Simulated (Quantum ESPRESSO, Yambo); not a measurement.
Planning a run of Yambo 5.3.0 on PbI2 (P-3m1). The input:

```
optics
bss
bse
em1s
dipoles
rim_cut
RandQpts= 1000000
RandGvec= 1 RL
Chimod= "HARTREE"
BSKmod= "SEX"
BSEmod= "resonant"
BSSmod= "d"
BSENGexx= 20 Ry
BSENGBlk= 4 Ry
% BSEQptR
 1 | 1 |
%
% BSEBands
 51 | 58 |
%
% BEnRange
 0 | 4 | eV
%
% BDmRange
 0.1 | 0.1 | eV
%
BEnSteps= 81
% BLongDir
 1 | 0 | 0 |
%
% BndsRnXs
 29 | 114 |
%
NGsBlkXs= 4 Ry
% LongDrXs
 1 | 1 | 1 |
%
% KfnQP_E
 0.828 | 1.0 | 1.0 |
%
WRbsWF
FFTGvecs= 34 Ry
```

```sh
OMP_NUM_THREADS=2 mpirun -n 2 yambo -F bse7.in -J bse7 -C bse7 > bse7.log
```

The stored states that it reads are on a 6×6×4 mesh. Symmetry: P-3m1, No. 164, trigonal system. Conventional cell: a = 4.555 Å, b = 4.555 Å, c = 6.977 Å, α = 90.00°, β = 90.00°, γ = 120.00°. Nearest to Pb lie 6 I at 3.21 Å. I has 3 Pb at 3.21 Å nearest. Farther neighbours and most contacts between anions are not listed.

Question: How long will it take on 2 MPI ranks of Arm Neoverse V2, shared host, and how much memory?

It took 2.9 min; on shared hardware allow 87 s to 5.8 min. Peak host memory was 1.1 GiB.

The kernel grows as the square of the matrix size, and full diagonalisation as its cube.

[Paths, hosts, dates, memory and timing lines, banners, echoed tables and standing remarks are left out of the program output.]

[Logs are printed without paths, hosts, clocks, repeated set-up lines and the standing remarks that a program may print on its own settings, such as how far it seeks lower states.]

[Runs of the session that timed out or met a known fault of the program may be left out.]

[Hosts, paths, dates, database ids (printed as entryN), source tags and the programs' standing remarks are cut or masked in the printed files.]

[This study's Quantum ESPRESSO runs used version 7.5.]
